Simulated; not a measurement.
# GdIn: exchange against strain, a fit and a prediction

How does one exchange coupling of GdIn follow strain? One row of the series is withheld as a test of the fit.

Method: LDA with U = 6 eV on Gd f; plane-wave spin-polarised DFT, collinear, default PAW files, exchange couplings from one run's states.

## (1) The starting structure

It takes space group Pm-3m (No. 221, cubic). The conventional cell has a = 3.830 Å, b = 3.830 Å, c = 3.830 Å, α = 90.00°, β = 90.00°, γ = 90.00°. Nearest to Gd lie 8 In at 3.32 Å. In has 8 Gd at 3.32 Å nearest. Farther neighbours are not listed.

## (2) The reference run

input.yaml

```yaml
crystal:
  lattice:
    - [3.83, 0.0, 0.0]
    - [0.0, 3.83, 0.0]
    - [0.0, 0.0, 7.66]
  atoms:
    - { symbol: Gd, position: [0.0, 0.0, 0.0], spin: 7.3 }
    - { symbol: Gd, position: [0.0, 0.0, 0.5], spin: -7.3 }
    - { symbol: In, position: [0.5, 0.5, 0.25] }
    - { symbol: In, position: [0.5, 0.5, 0.75] }
magnetization:
  spin_polarized: true
kpoints:
  mp_grid: { grid: [10, 10, 5] }
  band_path:
    path:
      - [0.0, 0.0, 0.0]
      - [0.0, 0.5, 0.0]
      - [0.5, 0.5, 0.0]
      - [0.0, 0.0, 0.0]
      - [0.0, 0.0, 0.5]
      - [0.0, 0.5, 0.5]
      - [0.5, 0.5, 0.5]
    npoints: 11
hamiltonian:
  xc: lda
  hubbard:
    sites: [{ species: Gd, l: f, u_eff: 6.0 }]
    projectors: ortho-atomic
scf:
  occupations: { method: fermi_dirac, width: 0.1 }
  lower_state_search: "off"
output:
  write_bands: true
  eigenstates:
    nscf_kmesh: { grid: [10, 10, 5] }
    top_band: c93
    exchange_couplings: { magnetic: [{ species: Gd }] }
checkpoint:
  read: ground.run
```

Launch:

```
$ dft run input.yaml --threads 4 --pin off --max-ram 8192MiB --backend cpu --events-out ev --progress --plain --runs-dir out
```

Numbers of over 12 decimals in the logs are rounded to 6 here.

What it wrote:

```text
[...]
k-point 1 ↑: bands = [... 27 lower, 8.5975, 11.2856, 11.4171, 12.2330, 12.5321, 12.5321, 13.9497, 14.0347, ... 11 higher]
  k-point 2 ↑: bands = [... 27 lower, 9.7309, 10.8421, 11.3072, 12.1921, 12.8067, 12.8067, 13.5943, 13.5943, ... 11 higher]
  k-point 62 ↓: bands = [... 27 lower, 9.7974, 9.7974, 10.2288, 10.2288, 11.7844, 12.3298, 13.3039, 13.5048, ... 11 higher]
Occupation matrices written to <dir>
[key lines of the parts left out:]
SCF converged after 2 iterations
Magnetization: -0.0000 μB (31.0000 up, 31.0000 down)
Free energy (F): -29169.656249 eV
Fermi energy:    11.878466 eV
```

The job ended after 6.6 min (4 threads of Arm Neoverse V2, shared host; peak memory 2.9 GiB).

The state is antiferromagnetic, the couplings are taken by the formula for constrained moments, and E = −Σ J_ij e_i·e_j over ordered pairs of unit vectors. The series follows the Gd–Gd pairs at 3.83 Å that are the strongest in this run (other pairs at that distance have 1.76 to 1.76 meV and are not followed). The other runs scale the cell and the atoms with it by 1 + ε, without relaxing, and converge the same order anew.

## (3) The series

| strain ε (%) | J (meV) | mean-field temperature (K) | largest moment (μB) | cheapest rotation on the mesh | gap |
| --- | --- | --- | --- | --- | --- |
| -4 | 1.527 | 86.2 | 7.23 | not negative | none |
| -2 | ? | ? | ? | ? | ? |
| 0 | 1.945 | 90.2 | 7.27 | not negative | none |
| +2 | 2.193 | 98.6 | 7.28 | negative | none |
| +4 | 2.433 | 109 | 7.30 | negative | none |

The cheapest rotation is the lowest energy of a small turn of the moments; a negative one marks a state that is not the lowest by its couplings. Wanted: J at strain ε = -2 %.

## (4) The fit

J is a net of several terms, and no law is assured; as a first guess try a power of the distance, |J| ∝ d^(−n), a straight line of ln|J| against ln(1 + ε): ln|J| = a + b ln(1 + ε), with n = −b.

| x = ln(1 + ε) | y = ln\|J\| | x − x̄ | y − ȳ | fit |
| --- | --- | --- | --- | --- |
| -0.04082 | 0.4233 | -0.0454 | -0.267 | 0.4251 |
| 0 | 0.6653 | -0.00455 | -0.0255 | 0.6641 |
| 0.01980 | 0.7853 | 0.0153 | 0.0945 | 0.7800 |
| 0.03922 | 0.8891 | 0.0347 | 0.198 | 0.8937 |

With x̄ = 0.004550 and ȳ = 0.6907, least squares gives b = Σ(x − x̄)(y − ȳ)/Σ(x − x̄)² = 5.854 and a = ȳ − b x̄ = 0.6641. At x = -0.02020 the line gives y = 0.5458, so J = 1.73 meV.

## (5) Outcome

| Quantity | Value |
| --- | --- |
| J predicted by the fit | 1.73 meV |
| J of the withheld run | 1.72 meV |
| mean-field temperature of the withheld run | 89.5 K |
| largest moment of the withheld run | 7.25 μB |
| its cheapest rotation and gap | not negative, none |

In words: The fit predicts 1.73 meV, and the withheld run gave 1.72 meV: a miss of under 1 %. The line holds the rows used within 1 % of J. The mean exponent is n = -5.9; between neighbouring rows it runs from -6.1 to -5.3. This coupling grows as the lattice expands, against what falling overlap alone would give. In 3 of the 5 runs the program gave no Tyablikov temperature (mean unsettled and state not lowest). At -4 and -2 another pair is stronger than the one followed. Where the cheapest rotation is negative the state is not the lowest by its own couplings, or nearly so, and the mean-field temperature can be that of another order; the fit is made on J alone.

**Limits.** Computed site moments are counted inside spheres whose size follows the cell. Atoms were strained with the cell and not relaxed. Couplings of f moments are uncertain: rigid ones can be several times the constrained ones, and both can miss. Temperatures are mean-field values for classical spins, which lie above the model's own transition. Against total energies, these couplings put the other orders at 18 meV («antiferro q=(0,1/2,1/2) +−», self-consistent 17), 21 meV («ferro +», self-consistent 21) and 26 meV («antiferro q=(1/2,1/2,1/2) +−», self-consistent 28) a magnetic atom above «antiferro q=(0,0,1/2) +−» (free energies at a smearing of 0.1 eV; pairs out to 10.8 Å, the last 1 Å of which moves the sums by up to 1.0e-4 meV; q in fractions of the reciprocal vectors of the smallest cell). The cell is a database entry; whether it is the phase that this substance takes at low temperature was not checked, so the results belong to this structure alone. The program's own search for lower states was off in the run that this rests on. The 4f shell is half filled, so it carries no orbital moment to first order.

[Logs and program files are shortened in this print: banners, set-up blocks, solver, clock and traceback lines can be left out without a mark of their own.]

[Logs are printed without paths, hosts, clocks, repeated set-up lines and the standing remarks that a program may print on its own settings, such as how far it seeks lower states.]

[Hosts, paths, dates, database ids (printed as entryN), source tags and the programs' standing remarks are cut or masked in the printed files.]

[Where a cell is said to come from a database of computed structures, the database is the Materials Project.]
